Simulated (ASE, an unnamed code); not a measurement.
**What do other settings change for NbH2(331) slab (72 atoms)?**

The cell holds 72 atoms: 24 Nb and 48 H. Cell: a = 9.680 Å, b = 7.215 Å, c = 21.851 Å, α = 90.0°, β = 90.0°, γ = 102.9°. It derives from NbH2 (fluorite-type). Fluorite-type NbH2 (a = 4.563 Å), (331) slab of 8 repeat layers, 3 x 1 surface cells, 14 Å of vacuum; atoms within 2.51 Å of the bottom held; not relaxed, displaced by a Gaussian of 0.02 Å. Vacuum lies along c.

Geometry: as built.

Reference run: Kohn-Sham DFT, PBE, PAW (set soft_2), plane waves (unnamed code), cutoff 420 eV, k-mesh 2×2×1, gaussian smearing of 0.05 eV.

| Item | Value |
| --- | --- |
| r.m.s. force component | 0.4966 eV/Å |
| spacing of highest filled and lowest empty level | 0.0288 eV |
| SCF cycles | 9 |
| time | 52 s on 4 threads of Arm Neoverse V2, shared host |

Q: Estimate how much each variant changes the results, and its time and memory.
- own harder PAW set (800 eV)
- cutoff 200 eV
- spin polarised
- r2SCAN+rVV10 (500 eV)
- cutoff 350 eV
- Γ point alone

Each row is set against the plane-wave reference (Kohn-Sham DFT, PBE, PAW (set soft_2), plane waves; r.m.s. force component 0.497 eV/Å). Energies are set beside the reference only for runs with its functional, potentials and electron count. Times are for 4 threads of Arm Neoverse V2, shared host. The reference's time includes ELF and grids, which some other runs skip.

```tsv
run	Δ force, r.m.s. (meV/Å)	share of r.m.s. force (%)	Δ energy (meV/atom)	cycles	time	host memory (GiB)
reference	-	-	-	9	52 s	6.2
own harder PAW set (800 eV)	0.367	0.074	-	11	3.4 min	7.2
cutoff 200 eV	111	22.4	816	9	20 s	2.4
spin polarised §	0.012	0.0025	0	28	3 min	7.3
r2SCAN+rVV10 (500 eV)	35.2	7.09	-	10	3 min	6.4
cutoff 350 eV	1.62	0.327	5.68	9	44 s	4.8
Γ point alone	158	31.9	0.398	11	14 s	1.4
```

§ No starting moments were typed, so this run doesn't test for magnetism.

Among the changes of functional, dispersion, potentials or spin set against this reference that can be judged, r2SCAN+rVV10 (500 eV) moves the forces most, by 35 meV/Å r.m.s. (7.1 %). Left aside, for changing more than the model or being in doubt: spin polarised (0.012 meV/Å). Among numerical settings the force difference runs from 1.6 meV/Å (cutoff 350 eV) to 158 meV/Å (Γ point alone). 

[Logs are printed without paths, hosts, clocks, repeated set-up lines and the standing remarks that a program may print on its own settings, such as how far it seeks lower states.]

[Hosts, paths, dates, database ids (printed as entryN), source tags and the programs' standing remarks are cut or masked in the printed files.]
